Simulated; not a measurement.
# Starting-point dependence of the GW gap of AlAs (F-43m), part 2 of 2

One-shot GW is not self-consistent; how far does the start matter for AlAs (F-43m)?

G0W0 on several functionals, plane waves, PAW. Known limits of the many-body steps: not at the basis limit; no spin-orbit coupling.

So far. Step 2 (G0W0 on LDA): The gap on the mesh goes from 1.35 eV to 2.14 eV, a correction of +0.79 eV. Between the two edge states, bare exchange in place of the xc potential would open the gap by 5.34 eV, and correlation takes back 4.55 eV. Step 3 (G0W0 on PBE): Against the run with 8×8×8 mesh, 407 empty bands, screening to 250 eV, hard PAW files on LDA, the gap moves by +0.07 eV, while the start moved by +0.09 eV.

In doubt: masses and optical values from hybrid runs of this build are listed as unsure (steps 4, 5), which bears on the screening that GW takes from such a start.

### 4. G0W0 on HSE06

This step: G0W0 on HSE06, plane waves, PAW.

Contents of input.yaml:

```yaml
crystal:
  lattice:
    - [0.0, 2.8304, 2.8304]
    - [2.8304, 0.0, 2.8304]
    - [2.8304, 2.8304, 0.0]
  atoms:
    - { symbol: Al, position: [0.0, 0.0, 0.0] }
    - { symbol: As, position: [0.25, 0.25, 0.25] }
kpoints:
  mp_grid: { grid: [8, 8, 8] }
hamiltonian:
  xc: hse06
  pseudopotentials: { kind: paw, source: dft }
scf:
  occupations: { method: fixed }
gw:
  n_empty_bands: 407
  ecut_chi: 250
  qp_bands: [v2, c2]
  qp_kpoints: band_edges
  screening: { model: contour_deformation }
```

Started as:

```sh
dft run input.yaml --threads 3 --pin off --max-ram 92160MiB --backend cuda --events-out ev --progress --plain --runs-dir out --devices 1 --max-vram 13GiB
```

Numbers of over 12 decimals in the logs are rounded to 6 here.

Log:

```text
GPUs: using 1 of 1 available (devices: 1).
[...]
davidson cushion auto → on  (no smearing: the cushion is to keep the highest requested band from converging to the state above it; pin scf.eigensolver.cushion to override)
[...]
GPU FFT provider: cuFFT
GPU libraries: cuBLAS 13.8.2, cuFFT 12.4.0, cuSOLVER 12.3.4
Crystal: 2 atoms, lattice volume = 45.350 Å³
Basis set: ecut = 900 eV, 2733 PW (Γ)
[...]
1    14     10.3005    -8.7028    -4.0006   -12.6123  0.8029    10.2095    10.2094  root
     1    15     12.0965    -6.5512    -4.2752   -10.7387  0.7875    12.0090    12.0088  root
[...]
28    12      3.1744   -14.8538     2.0219   -12.4156  0.7569     2.7547     2.7581  root
    28    13      3.5870   -14.6260     1.8052   -12.3977  0.7658     3.1609     3.1638  root
    28    14     11.7280    -5.9173    -4.1397    -9.8469  0.7932    11.5186    11.5180  root
    28    15     13.2880    -7.5472    -4.7144   -12.1175  0.7695    13.1444    13.1440  root
[key lines of the parts left out:]
Free energy (F): -7289.968572 eV
Fermi energy:    6.635720 eV
```

Wall time 6.2 min (1 × NVIDIA H100 80GB HBM3 (shared by 6 runs) with 3 threads of AMD EPYC 7R13 (Zen 3), shared host); peak memory 7.9 GiB; 11 min of CPU time.

This step gave:

* bands summed: 420
* RPA ε∞ on this mesh (eigenvalues): 7.025, 7.025, 7.025
* plane waves in the screening matrix: 411
* G0W0 gap on the mesh: 2.497 eV
* k of the valence top: 0, 0, 0
* k of the conduction bottom: 0, -0.5, -0.5
* starting gap on the mesh: 2.075 eV
* least direct G0W0 gap on the computed points: 3.396 eV

Against the run with 8×8×8 mesh, 407 empty bands, screening to 250 eV, hard PAW files on PBE, the gap moves by +0.29 eV, while the start moved by +0.63 eV.

### 5. G0W0 on PBE0

This step: G0W0 on PBE0, plane waves, PAW.

Changes to input.yaml since step 4:

```diff
@@ -11,3 +11,3 @@
 hamiltonian:
-  xc: hse06
+  xc: pbe0
   pseudopotentials: { kind: paw, source: dft }
```

Log:

```text
GPUs: using 1 of 1 available (devices: 1).
[...]
GPU FFT provider: cuFFT
GPU libraries: cuBLAS 13.8.2, cuFFT 12.4.0, cuSOLVER 12.3.4
Crystal: 2 atoms, lattice volume = 45.350 Å³
Basis set: ecut = 900 eV, 2733 PW (Γ)
Bands: 17, of which v1, the nominal top of the filled ones, is band 13 counted from 1 (12 counted from 0)
Symmetry: 24 space group operations
[...]
k-points: 29 of 512 (time reversal used)
[...]
1    14     10.6114    -8.6889    -3.9226   -12.3071  0.8151    10.3077    10.3070  root
     1    15     12.4549    -6.5402    -4.1568   -10.3737  0.8017    12.1328    12.1317  root
[...]
28    12      2.7666   -14.8597     1.8791   -12.8269  0.7756     2.6127     2.6130  root
    28    13      3.1862   -14.6446     1.6797   -12.8124  0.7830     3.0333     3.0336  root
    28    14     12.0896    -5.8908    -4.0274    -9.4585  0.8072    11.6320    11.6299  root
    28    15     13.6753    -7.5362    -4.5750   -11.7214  0.7874    13.2876    13.2855  root
[key lines of the parts left out:]
Free energy (F): -7290.097172 eV
Fermi energy:    6.304514 eV
```

It took 4.1 min on 1 × NVIDIA H100 80GB HBM3 (shared by 6 runs) with 3 threads; peak memory 7.7 GiB; 7.6 min of CPU time.

Numbers from this step:

* bands summed: 420
* RPA ε∞ on this mesh (eigenvalues): 6.260, 6.260, 6.260
* plane waves in the screening matrix: 411
* G0W0 gap on the mesh: 2.669 eV
* k of the valence top: 0, 0, 0
* k of the conduction bottom: 0, -0.5, -0.5
* starting gap on the mesh: 2.724 eV
* least direct G0W0 gap on the computed points: 3.573 eV

Against the run with 8×8×8 mesh, 407 empty bands, screening to 250 eV, hard PAW files on HSE06, the gap moves by +0.17 eV, while the start moved by +0.65 eV.

### 6. The starts together

All on the 8×8×8 mesh with 407 empty bands and screening to 250 eV. Times are wall times on 1 × NVIDIA H100 80GB HBM3 (shared by 6 runs) with 3 threads of AMD EPYC 7R13 (Zen 3), shared host, good to a factor of about two.

```tsv
start	starting gap (eV)	shift (eV)	G0W0 gap (eV)	RPA ε∞ (harmonic mean)	Z (valence, conduction)	time
LDA	1.35	+0.79	2.14	9.63	0.77, 0.79	2.7 min
PBE	1.44	+0.76	2.21	9.08	0.77, 0.79	3.4 min
HSE06	2.08	+0.42	2.50	7.03	0.80, 0.81	6.2 min
PBE0	2.72	−0.05	2.67	6.26	0.81, 0.82	4.1 min
```

The parts of the quasiparticle energy at the two band edges (eV; QP = start + Σx + Σc − Vxc):

```tsv
run	edge	start	Σx	Σc	Vxc	Z	QP
LDA	valence top	6.84	-15.71	0.84	-14.26	0.77	6.22
LDA	conduction bottom	8.19	-5.59	-3.71	-9.47	0.79	8.36
PBE	valence top	7.08	-15.69	0.92	-13.95	0.77	6.25
PBE	conduction bottom	8.52	-5.57	-3.65	-9.15	0.79	8.45
HSE06	valence top	6.64	-15.72	0.86	-14.32	0.80	6.09
HSE06	conduction bottom	8.71	-5.38	-3.56	-8.82	0.81	8.59
PBE0	valence top	6.30	-15.74	0.79	-14.66	0.81	6.01
PBE0	conduction bottom	9.03	-5.37	-3.48	-8.50	0.82	8.68
```

For a hybrid start, Vxc holds its share of exact exchange.

### 7. Results

```
G0W0@LDA     : 2.14 eV (start 1.35 eV)
G0W0@PBE     : 2.21 eV (start 1.44 eV)
G0W0@HSE06   : 2.50 eV (start 2.08 eV)
G0W0@PBE0    : 2.67 eV (start 2.72 eV)
known limits : not at the basis limit; no spin-orbit coupling
```

In words: The starting gaps span 1.37 eV and the G0W0 gaps 0.53 eV. Between LDA and PBE0, 0.53 eV of the 1.37 eV survives, 39 %. PBE0 screens less than LDA (ε∞ 6.26 against 9.63). Of the 0.53 eV by which its G0W0 gap is higher, the correlation part gives +0.27 eV, and exchange with the one-particle terms, which follow the orbitals, +0.26 eV. The smallest correction, −0.05 eV, is on PBE0, the start nearest to reproducing itself. Bands and cutoff are finite, so the gap is not at the basis limit. The miss can reach some tenths of an eV and take either sign; the mesh is an error of its own. The many-body steps are scalar-relativistic: spin-orbit coupling is not in them.

[Paths, hosts, dates, memory and timing lines, banners, echoed tables and standing remarks are left out of the program output.]

[Logs are printed without paths, hosts, clocks, repeated set-up lines and the standing remarks that a program may print on its own settings, such as how far it seeks lower states.]

[Runs of the session that timed out or met a known fault of the program may be left out.]

[Cells called generated may have been cut or substituted from an entry of the Crystallography Open Database or the Materials Project.]

[Hosts, paths, dates, database ids (printed as entryN), source tags and the programs' standing remarks are cut or masked in the printed files.]
